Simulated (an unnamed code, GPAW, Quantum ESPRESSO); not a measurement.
# Monolayer H-WS2: surface electronic structure, part 4 of 7

Wanted: the bands by layer, the work function or ionisation potential, and valence spectra of monolayer H-WS2. Spin–orbit coupling is left out of the bands unless a step names it.

What experiments report for this system:
- Band energy, lower spin-split valence band at K against Fermi level: -1.71 eV (spin-resolved ARPES; single-orientation single layer on Au(111), about 45% coverage; 300 K; Energy relative to Fermi level, set by the Au(111) substrate contact; not intrinsic to the freestanding layer). “Spin structure of K valleys in single-layer WS2 on Au(111)”, 2018, arxiv:1807.11235.
- Band energy, valence band maximum at K against Fermi level: -1.7 eV (nano-ARPES; single layer reference; relative to Fermi level, so depends on doping and substrate; literature references cited alongside). “Unidirectional Rashba Spin Splitting in Single Layer WS2(1-x)Se2x alloy”, 2022, arxiv:2212.03248.
- Band energy, valence band maximum (upper band) at K against Fermi level: -1.28 eV (ARPES; singly-oriented epitaxial single layer on Au(111); 300 K; Relative to Fermi level set by Au(111) substrate; 390 meV energy resolution, Gaussian peak position.). “Larger than 80\,% Valley Polarization of Free Carriers in Singly-Oriented Single Layer WS2 on Au(111)”, 2019, arxiv:1907.10553.

unnamed code, Quantum ESPRESSO 7.5 and GPAW 26.7.0; DFT, PBEsol, plane-wave PAW, default files, scalar-relativistic (the session's first sound run).

So far, gap on the k-mesh (eV): 1.99 in steps 3, 4 and 5.

### Step 6. Quantum ESPRESSO: planar potential

Level of this step: DFT, PBEsol, plane waves, ultrasoft GBRV pseudopotentials, scalar-relativistic (Quantum ESPRESSO).

pp.x writes the bare plus Hartree potential and average.x takes its planar mean, whose flat part in the vacuum is the vacuum level.

Input file pp.in:

```
&inputpp
  prefix = 'pes'
  outdir = './tmp'
  filplot = 'v.dat'
  plot_num = 11
/
```

Input file average.in:

```
1
v.dat
1.0
400
3
3.779
```

Command:

```bash
$ OMP_NUM_THREADS=1 pp.x -in pp.in > pp.out
$ OMP_NUM_THREADS=1 average.x < average.in > average.out
```

What it wrote:

```text
[banner, memory and clock lines left out]
Program POST-PROC v.7.5 starts

          URL

     ./tmp/pes.save/

     IMPORTANT: XC functional enforced from input :
     Exchange-correlation= PBESOL
                           (   1   4  10   8   0   0   0)
     Any further DFT definition will be discarded
     Please, verify this is what you really want

     G-vector sticks info

     negative rho (up, down):  6.755E-02 0.000E+00

     Calling punch_plot, plot_num =  11
     Writing data to file  v.dat
     Message from routine chdens:
     namelist plot not found or invalid, exiting
```

Hardware: 1 MPI rank of Arm Neoverse V2, shared host.

This step gave:

| Property | Result |
| --- | --- |
| ionisation potential, upper face | 5.707 eV |
| upper vacuum level less the lowest empty level (Kohn–Sham affinity) | 3.718 eV |
| ionisation potential, lower face | 5.707 eV |

From the valence-band maximum. Table of planar mean, electrostatic potential by z:

| z (Å) | planar mean, electrostatic potential (eV) |
| --- | --- |
| 0 | 5.71 |
| 1 | 5.71 |
| 2 | 5.71 |
| 3 | 5.71 |
| 4 | 5.71 |
| 5 | 5.69 |
| 6 | 5.23 |
| 7 | -5.03 |
| 8 | -7.86 |
| 9 | -12.6 |
| 10 | -6.59 |
| 11 | -8.27 |
| 12 | 5.01 |
| 13 | 5.68 |
| 14 | 5.70 |
| 15 | 5.71 |
| 16 | 5.71 |
| 17 | 5.71 |
| 18 | 5.71 |

### Step 7. Projected DOS and spectra

projwfc.x splits the states by atom and shell, which the spectra need, since each shell has its own cross section.

Input file projwfc.in:

```
&projwfc
  prefix = 'pes'
  outdir = './tmp'
  filpdos = 'pes'
  ngauss = 0
  degauss = 0.00882
  DeltaE = 0.05
  Emin = -28.41
  Emax = 13.59
/
```

Command:

```bash
$ OMP_NUM_THREADS=1 mpirun -n 8 projwfc.x -in projwfc.in > projwfc.out
```

What it wrote:

```text
[banner, memory and clock lines left out]
Program PROJWFC v.7.5 starts

          URL

     ./tmp/pes.save/

     IMPORTANT: XC functional enforced from input :
     Exchange-correlation= PBESOL
                           (   1   4  10   8   0   0   0)
     Any further DFT definition will be discarded
     Please, verify this is what you really want

     negative rho (up, down):  6.755E-02 0.000E+00

     Gaussian broadening (read from input): ngauss,degauss=   0    0.008820

     Calling projwave ....
     one sub-group per band group will be used

     linear algebra parallelized on   4 procs

  Problem Sizes
  natomwfc =           21
  nx       =           11
  nbnd     =           21
  nkstot   =           19
  npwx     =          571
  nkb      =           62

     Atomic states used for projection
     (read from pseudopotential files):

     state #   1: atom   1 (S  ), wfc  1 (l=0 m= 1)
     state #   2: atom   1 (S  ), wfc  2 (l=1 m= 1)
     state #   3: atom   1 (S  ), wfc  2 (l=1 m= 2)
     state #   4: atom   1 (S  ), wfc  2 (l=1 m= 3)
     state #   5: atom   2 (W  ), wfc  1 (l=0 m= 1)
     state #   6: atom   2 (W  ), wfc  2 (l=1 m= 1)
     state #   7: atom   2 (W  ), wfc  2 (l=1 m= 2)
     state #   8: atom   2 (W  ), wfc  2 (l=1 m= 3)
     state #   9: atom   2 (W  ), wfc  3 (l=2 m= 1)
     state #  10: atom   2 (W  ), wfc  3 (l=2 m= 2)
     state #  11: atom   2 (W  ), wfc  3 (l=2 m= 3)
     state #  12: atom   2 (W  ), wfc  3 (l=2 m= 4)
     state #  13: atom   2 (W  ), wfc  3 (l=2 m= 5)
     state #  14: atom   2 (W  ), wfc  4 (l=0 m= 1)
     state #  15: atom   2 (W  ), wfc  5 (l=1 m= 1)
     state #  16: atom   2 (W  ), wfc  5 (l=1 m= 2)
     state #  17: atom   2 (W  ), wfc  5 (l=1 m= 3)
     state #  18: atom   3 (S  ), wfc  1 (l=0 m= 1)
     state #  19: atom   3 (S  ), wfc  2 (l=1 m= 1)
     state #  20: atom   3 (S  ), wfc  2 (l=1 m= 2)
     state #  21: atom   3 (S  ), wfc  2 (l=1 m= 3)

 k =   0.0000000000  0.0000000000  0.0000000000
==== e(   1) =   -73.80598 eV ====
     psi = 0.970*[#   5]+0.009*[#   2]+0.009*[#  19]+0.007*[#  14]+0.002*[#   9]
          +0.002*[#   1]+0.002*[#  18]
    |psi|^2 = 1.000
==== e(   2) =   -38.09967 eV ====
     psi = 0.974*[#   6]+0.009*[#  15]+0.004*[#   2]+0.004*[#  19]+0.004*[#   1]
          +0.004*[#  18]
    |psi|^2 = 1.000
==== e(   3) =   -37.87570 eV ====
     psi = 0.483*[#   7]+0.483*[#   8]+0.016*[#  16]+0.016*[#  17]
    |psi|^2 = 1.000
==== e(   4) =   -37.87570 eV ====
     psi = 0.483*[#   7]+0.483*[#   8]+0.016*[#  16]+0.016*[#  17]
    |psi|^2 = 1.000
==== e(   5) =   -14.88192 eV ====
     psi = 0.411*[#  14]+0.276*[#  18]+0.276*[#   1]+0.014*[#   5]+0.011*[#   2]
          +0.011*[#  19]
    |psi|^2 = 0.999
==== e(   6) =   -13.18071 eV ====
     psi = 0.423*[#  15]+0.279*[#   1]+0.278*[#  18]+0.018*[#   6]
    |psi|^2 = 0.998
==== e(   7) =    -6.49318 eV ====
     psi = 0.319*[#   9]+0.246*[#  19]+0.246*[#   2]+0.055*[#   1]+0.055*[#  18]
          +0.049*[#  14]+0.015*[#   5]
    |psi|^2 = 0.985
==== e(   8) =    -2.72589 eV ====
     psi = 0.330*[#  12]+0.330*[#  13]+0.082*[#  20]+0.082*[#  21]+0.081*[#   3]
          +0.081*[#   4]+0.001*[#  16]+0.001*[#  17]
    |psi|^2 = 0.989
==== e(   9) =    -2.72589 eV ====
     psi = 0.330*[#  12]+0.330*[#  13]+0.082*[#  20]+0.082*[#  21]+0.081*[#   3]
          +0.081*[#   4]+0.001*[#  16]+0.001*[#  17]
    |psi|^2 = 0.989
==== e(  10) =    -2.16971 eV ====
     psi = 0.489*[#   2]+0.487*[#  19]+0.010*[#  15]+0.007*[#   6]
    |psi|^2 = 0.994
==== e(  11) =    -1.42239 eV ====
     psi = 0.261*[#  10]+0.261*[#  11]+0.116*[#   3]+0.116*[#   4]+0.115*[#  20]
          +0.115*[#  21]
    |psi|^2 = 0.985
==== e(  12) =    -1.42239 eV ====
     psi = 0.261*[#  10]+0.261*[#  11]+0.116*[#   3]+0.116*[#   4]+0.115*[#  20]
          +0.115*[#  21]
    |psi|^2 = 0.985
==== e(  13) =    -0.11557 eV ====
     psi = 0.603*[#   9]+0.175*[#  19]+0.173*[#   2]+0.009*[#   1]+0.008*[#  18]

    |psi|^2 = 0.969
==== e(  14) =     3.14001 eV ====
     psi = 0.219*[#  10]+0.219*[#  11]+0.133*[#   3]+0.133*[#   4]+0.126*[#  20]
          +0.126*[#  21]
    |psi|^2 = 0.956
==== e(  15) =     3.14001 eV ====
     psi = 0.219*[#  10]+0.219*[#  11]+0.133*[#   3]+0.133*[#   4]+0.126*[#  20]
          +0.126*[#  21]
    |psi|^2 = 0.956
==== e(  16) =     3.29910 eV ====
     psi = 0.166*[#  20]+0.166*[#  21]+0.160*[#  12]+0.160*[#  13]+0.158*[#   3]
          +0.158*[#   4]+0.009*[#  16]+0.009*[#  17]
    |psi|^2 = 0.987
[...]
psi = 0.166*[#  20]+0.166*[#  21]+0.160*[#  12]+0.160*[#  13]+0.158*[#   3]
          +0.158*[#   4]+0.009*[#  16]+0.009*[#  17]
[...]
psi = 0.102*[#  14]+0.032*[#   1]+0.032*[#  18]+0.019*[#   9]+0.010*[#   2]
          +0.010*[#  19]
[...]
psi = 0.073*[#  15]+0.024*[#   1]+0.024*[#  18]
[...]
psi = 0.331*[#  14]+0.095*[#  18]+0.094*[#   1]+0.034*[#   2]+0.034*[#  19]
          +0.009*[#   9]
[...]
psi = 0.020*[#  14]+0.010*[#   9]+0.004*[#   1]+0.004*[#  18]+0.002*[#   2]
          +0.002*[#  19]
[...]
k =   0.0000000000  0.0962250449  0.0000000000
[...]
+0.002*[#  14]+0.002*[#   9]
[...]
+0.004*[#  19]
[...]
psi = 0.484*[#   7]+0.484*[#   8]+0.015*[#  16]+0.015*[#  17]
[...]
+0.016*[#   5]+0.010*[#   2]+0.010*[#  19]+0.001*[#   3]+0.001*[#   4]
          +0.001*[#  20]+0.001*[#  21]+0.001*[#   9]
[...]
+0.005*[#  11]
[...]
+0.049*[#  14]+0.013*[#   5]+0.002*[#  12]+0.002*[#  13]
[...]
+0.083*[#   4]+0.018*[#  14]+0.007*[#   1]+0.007*[#  18]+0.002*[#  16]
          +0.002*[#  17]
[...]
+0.086*[#   4]+0.004*[#  16]+0.004*[#  17]
[...]
+0.031*[#   4]+0.031*[#  20]+0.031*[#  21]+0.017*[#  15]+0.003*[#   6]

[...]
+0.117*[#  21]
[...]
+0.100*[#   4]+0.099*[#  20]+0.099*[#  21]+0.004*[#   6]
[...]
+0.008*[#  12]+0.008*[#  13]+0.008*[#  16]+0.008*[#  17]+0.003*[#   3]
          +0.003*[#   4]+0.003*[#  20]+0.003*[#  21]
[...]
+0.132*[#  21]+0.013*[#   2]+0.012*[#  19]+0.010*[#   9]+0.010*[#  14]
          +0.009*[#   1]+0.007*[#  18]+0.001*[#  16]+0.001*[#  17]
[...]
+0.094*[#   4]+0.022*[#  18]+0.020*[#   1]+0.009*[#  15]+0.006*[#  19]
          +0.004*[#   2]
[...]
+0.007*[#   4]+0.007*[#  20]+0.007*[#  21]+0.002*[#   9]
[...]
k =   0.0000000000  0.2886751346  0.0000000000
[...]
+0.002*[#   9]+0.001*[#   1]+0.001*[#  18]
[...]
+0.002*[#   4]+0.002*[#  19]+0.002*[#  20]+0.002*[#  21]
[...]
+0.001*[#   4]+0.001*[#  20]+0.001*[#  21]
[...]
+0.004*[#   8]+0.003*[#   9]
[...]
+0.003*[#   7]+0.003*[#   8]
[...]
+0.130*[#  21]+0.023*[#  16]+0.023*[#  17]
[...]
+0.005*[#  10]+0.005*[#  11]
[...]
+0.014*[#  17]+0.013*[#   1]+0.013*[#  18]+0.012*[#  14]
[...]
+0.008*[#   1]+0.007*[#  18]+0.004*[#  16]+0.004*[#  17]
[...]
+0.104*[#  21]+0.006*[#  16]+0.006*[#  17]
[...]
+0.003*[#  20]+0.003*[#  21]+0.002*[#   5]
[...]
k =   0.0000000000  0.3849001794  0.0000000000
[...]
+0.001*[#  12]+0.001*[#  13]
[...]
+0.002*[#   1]+0.002*[#  18]+0.001*[#   2]+0.001*[#  19]
[...]
+0.005*[#  21]+0.004*[#   9]
[...]
+0.001*[#   2]+0.001*[#  19]
[...]
+0.014*[#   1]+0.003*[#   6]
[...]
+0.006*[#  16]+0.006*[#  17]+0.004*[#   1]+0.004*[#  18]
[...]
+0.008*[#  20]+0.008*[#  21]+0.003*[#  12]+0.003*[#  13]
[...]
psi = 0.043*[#  15]+0.002*[#   1]+0.002*[#  18]
[...]
k =   0.0000000000  0.4811252243  0.0000000000
[...]
+0.006*[#  19]+0.002*[#   1]+0.002*[#  18]+0.001*[#  14]
[...]
+0.008*[#  16]+0.008*[#  17]+0.003*[#   1]+0.003*[#  18]
[...]
+0.004*[#   2]+0.004*[#  19]+0.003*[#  10]+0.003*[#  11]
[...]
k =   0.0000000000 -0.5773502692  0.0000000000
[...]
k =   0.0833333333  0.1443375673  0.0000000000
[...]
psi = 0.484*[#   7]+0.484*[#   8]+0.014*[#  16]+0.014*[#  17]
[...]
+0.054*[#   4]+0.053*[#  20]+0.053*[#  21]+0.029*[#  15]
[...]
k =   0.0833333333  0.2405626121  0.0000000000
[...]
k =   0.0833333333  0.3367876570  0.0000000000
[...]
k =   0.0833333333  0.4330127019  0.0000000000
[...]
k =   0.0833333333  0.5292377467  0.0000000000
[...]
k =   0.1666666667  0.2886751346  0.0000000000
[...]
k =   0.1666666667  0.3849001794  0.0000000000
[...]
k =   0.1666666667  0.4811252243  0.0000000000
[...]
k =   0.1666666667  0.5773502692  0.0000000000
[...]
k =   0.2500000000  0.4330127019  0.0000000000
[...]
+0.003*[#  17]+0.002*[#   1]+0.002*[#  18]+0.002*[#  14]
[...]
+0.002*[#   2]+0.002*[#  19]+0.002*[#   1]+0.002*[#  18]
[...]
+0.005*[#  17]+0.003*[#  14]+0.002*[#   1]+0.002*[#  18]
[...]
+0.005*[#  16]+0.005*[#  17]+0.003*[#   1]+0.003*[#  18]
[...]
+0.017*[#  19]+0.016*[#   5]+0.007*[#   9]
[...]
+0.002*[#   9]+0.001*[#   1]+0.001*[#  18]
[...]
k =   0.2500000000  0.5292377467  0.0000000000
[...]
+0.003*[#  21]+0.002*[#  16]+0.002*[#  17]
[...]
+0.129*[#  21]+0.007*[#  15]+0.004*[#  18]+0.004*[#   1]
[...]
+0.006*[#  18]+0.006*[#   1]
[...]
+0.016*[#  15]+0.002*[#   6]
[...]
+0.007*[#   2]+0.007*[#  19]
[...]
+0.003*[#  16]+0.003*[#  17]
[...]
+0.103*[#   4]+0.001*[#   1]+0.001*[#  18]+0.001*[#  15]
[...]
+0.003*[#   3]+0.003*[#   4]+0.003*[#  20]+0.003*[#  21]
[...]
+0.011*[#   5]+0.006*[#  19]+0.006*[#   2]
[...]
+0.018*[#   3]+0.018*[#   4]+0.018*[#  20]+0.018*[#  21]+0.011*[#   2]
          +0.011*[#  19]+0.005*[#   9]+0.005*[#   1]+0.005*[#  18]+0.004*[#   5]
          +0.001*[#   7]+0.001*[#   8]
[...]
+0.001*[#   1]+0.001*[#  18]
[...]
+0.012*[#  12]+0.012*[#  13]+0.010*[#   2]+0.010*[#  19]+0.004*[#   3]
          +0.004*[#   4]+0.004*[#  20]+0.004*[#  21]+0.002*[#   9]
[...]
k =   0.3333333333  0.5773502692  0.0000000000
[...]
+0.004*[#  18]+0.003*[#  12]+0.003*[#  13]
[...]
+0.003*[#  13]+0.003*[#  20]+0.003*[#  21]
[...]
+0.005*[#  21]
[...]
+0.048*[#  13]+0.008*[#  19]+0.007*[#   2]+0.006*[#   7]+0.006*[#   8]

[...]
+0.002*[#  19]
[...]
+0.134*[#   4]
[...]
+0.159*[#   9]+0.004*[#   5]
[...]
+0.100*[#  17]+0.068*[#  12]+0.068*[#  13]+0.007*[#   7]+0.007*[#   8]

[...]
+0.071*[#  18]+0.013*[#  16]+0.013*[#  17]+0.005*[#   7]+0.005*[#   8]

[...]
+0.009*[#   6]
[...]
+0.050*[#  18]
[...]
psi = 0.358*[#  12]+0.358*[#  13]+0.061*[#   3]+0.061*[#   4]+0.061*[#  20]
          +0.061*[#  21]+0.016*[#  16]+0.016*[#  17]
[...]
==== e(  14) =     2.13314 eV ====
     psi = 0.792*[#   9]+0.101*[#  14]+0.018*[#   3]+0.018*[#   4]+0.018*[#  20]
          +0.018*[#  21]
    |psi|^2 = 0.968
==== e(  15) =     3.35037 eV ====
     psi = 0.225*[#  10]+0.225*[#  11]+0.105*[#  20]+0.105*[#  21]+0.105*[#   3]
          +0.105*[#   4]
    |psi|^2 = 0.871
==== e(  16) =     4.29862 eV ====
     psi = 0.308*[#  12]+0.308*[#  13]+0.157*[#   2]+0.156*[#  19]+0.013*[#   1]
          +0.013*[#  18]+0.004*[#  16]+0.004*[#  17]
    |psi|^2 = 0.964
==== e(  17) =     5.97899 eV ====
     psi = 0.281*[#  10]+0.281*[#  11]+0.155*[#  19]+0.155*[#   2]+0.060*[#  18]
          +0.059*[#   1]
    |psi|^2 = 0.991
==== e(  18) =     6.70313 eV ====
     psi = 0.388*[#  14]+0.049*[#   3]+0.049*[#   4]+0.049*[#  20]+0.049*[#  21]
          +0.029*[#   9]+0.014*[#   5]
    |psi|^2 = 0.628
==== e(  19) =     7.30500 eV ====
     psi = 0.170*[#  16]+0.170*[#  17]+0.042*[#  12]+0.042*[#  13]+0.013*[#   3]
          +0.013*[#   4]+0.013*[#  20]+0.013*[#  21]+0.001*[#   7]+0.001*[#   8]

    |psi|^2 = 0.480
==== e(  20) =     9.40563 eV ====

    |psi|^2 = 0.001
==== e(  21) =    10.67496 eV ====
     psi = 0.214*[#  16]+0.214*[#  17]+0.023*[#  12]+0.023*[#  13]+0.021*[#   1]
          +0.021*[#  18]+0.011*[#   2]+0.011*[#  19]+0.002*[#   7]+0.002*[#   8]

    |psi|^2 = 0.542

Lowdin Charges:

     Atom #   1: total charge =   5.6349, s =  1.5397,
     Atom #   1: total charge =   5.6349, p =  4.0951, pz=  1.4974, px=  1.2989, py=  1.2989,
     Atom #   1: total charge =   5.6349, d =  0.0000, dz2=  0.0000, dxz=  0.0000, dyz=  0.0000, dx2-y2=  0.0000, dxy=  0.0000,
     Atom #   2: total charge =  14.5857, s =  2.4318,
     Atom #   2: total charge =  14.5857, p =  7.2767, pz=  2.4346, px=  2.4210, py=  2.4210,
     Atom #   2: total charge =  14.5857, d =  4.8772, dz2=  1.0791, dxz=  0.9120, dyz=  0.9120, dx2-y2=  0.9870, dxy=  0.9870,
     Atom #   3: total charge =   5.6343, s =  1.5392,
     Atom #   3: total charge =   5.6343, p =  4.0951, pz=  1.4977, px=  1.2987, py=  1.2987,
     Atom #   3: total charge =   5.6343, d =  0.0000, dz2=  0.0000, dxz=  0.0000, dyz=  0.0000, dx2-y2=  0.0000, dxy=  0.0000,
     Spilling Parameter:   0.0056
```

Numbers from this step:

```
gap from the DOS mesh                          : 1.989 eV
share of occupied states in no projected shell : 0.0077 of the occupied states in the window
```

This run's widths, added to any smearing of the DOS itself: Gaussian 0.2 eV, Lorentzian 0.2 eV plus 0.03 an eV of depth. Intensity against binding energy, zero at the valence-band maximum; values in % of the maximum within 13 eV:

| binding energy (eV) | 21.2 eV | 60 eV | 400 eV | 1486.7 eV | 5414.7 eV |
| --- | --- | --- | --- | --- | --- |
| -1.0 | 2.32 | 2.32 | 1.85 | 2.35 | 2.06 |
| -0.5 | 4.47 | 4.33 | 3.20 | 4.45 | 3.97 |
| 0.0 | 22.2 | 20.3 | 12.7 | 21.6 | 19.9 |
| 0.5 | 77.9 | 71.0 | 44.5 | 75.8 | 69.8 |
| 1.0 | 88.5 | 83.8 | 59.6 | 86.2 | 77.0 |
| 1.5 | 55.5 | 62.4 | 65.4 | 53.7 | 40.3 |
| 2.0 | 85.9 | 95.3 | 96.9 | 85.0 | 66.1 |
| 2.5 | 65.9 | 68.4 | 61.2 | 64.7 | 53.5 |
| 3.0 | 61.8 | 62.6 | 53.2 | 60.2 | 50.9 |
| 3.5 | 91.4 | 94.4 | 83.9 | 89.3 | 74.1 |
| 4.0 | 54.1 | 57.6 | 53.5 | 56.1 | 47.3 |
| 4.5 | 78.8 | 86.8 | 84.5 | 87.1 | 74.8 |
| 5.0 | 40.0 | 43.4 | 41.9 | 41.7 | 34.7 |
| 5.5 | 59.6 | 62.2 | 56.1 | 59.9 | 50.6 |
| 6.0 | 57.0 | 59.7 | 54.5 | 58.2 | 50.4 |
| 6.5 | 27.1 | 29.5 | 28.9 | 28.7 | 25.0 |
| 7.0 | 7.68 | 8.53 | 8.44 | 8.43 | 7.36 |
| 7.5 | 3.21 | 3.72 | 3.70 | 3.84 | 3.38 |
| 8.0 | 1.94 | 2.43 | 2.50 | 2.65 | 2.37 |
| 8.5 | 1.35 | 1.89 | 2.05 | 2.21 | 2.01 |
| 9.0 | 1.01 | 1.67 | 1.92 | 2.09 | 1.95 |
| 9.5 | 0.793 | 1.64 | 2.01 | 2.23 | 2.12 |
| 10.0 | 0.642 | 1.81 | 2.36 | 2.65 | 2.58 |
| 10.5 | 0.533 | 2.28 | 3.15 | 3.58 | 3.52 |
| 11.0 | 0.450 | 3.43 | 4.92 | 5.65 | 5.61 |
| 11.5 | - | 6.73 | 9.87 | 11.4 | 11.4 |
| 12.0 | - | 21.6 | 31.7 | 37.1 | 36.9 |
| 12.5 | - | 56.2 | 83.9 | 97.8 | 97.7 |
| 13.0 | - | 39.0 | 62.3 | 70.4 | 71.6 |
| 13.5 | - | 18.4 | 30.9 | 34.1 | 35.6 |
| 14.0 | - | 10.5 | 18.4 | 20.1 | 21.5 |
| 14.5 | - | 7.26 | 13.2 | 14.3 | 15.7 |
| 15.0 | - | 4.19 | 7.65 | 8.27 | 9.16 |
| 15.5 | - | 1.96 | 3.34 | 3.65 | 3.93 |
| 16.0 | - | 1.21 | 1.95 | 2.15 | 2.26 |
| 16.5 | - | 0.866 | 1.35 | 1.50 | 1.55 |

Spectra as before, but with a recipe of its own (widths, and in some runs the light), which changes peak heights and what is resolved: Gaussian 0.2 eV, Lorentzian 0.2 eV plus 0.03 times the binding energy, unpolarised light, analyser at 54.7°, emission 30° from the normal, Fermi edge at 20 K; some photon energies differ too.

(Continued in part 5 of 7.)

[Logs are printed without paths, hosts, clocks, repeated set-up lines and the standing remarks that a program may print on its own settings, such as how far it seeks lower states.]

[Hosts, paths, dates, database ids (printed as entryN), source tags and the programs' standing remarks are cut or masked in the printed files.]

[Maps of the electrostatic potential energy from the unnamed code leave out the sawtooth potential of an applied field or a dipole correction, so their vacuum need not be flat; work functions include it.]
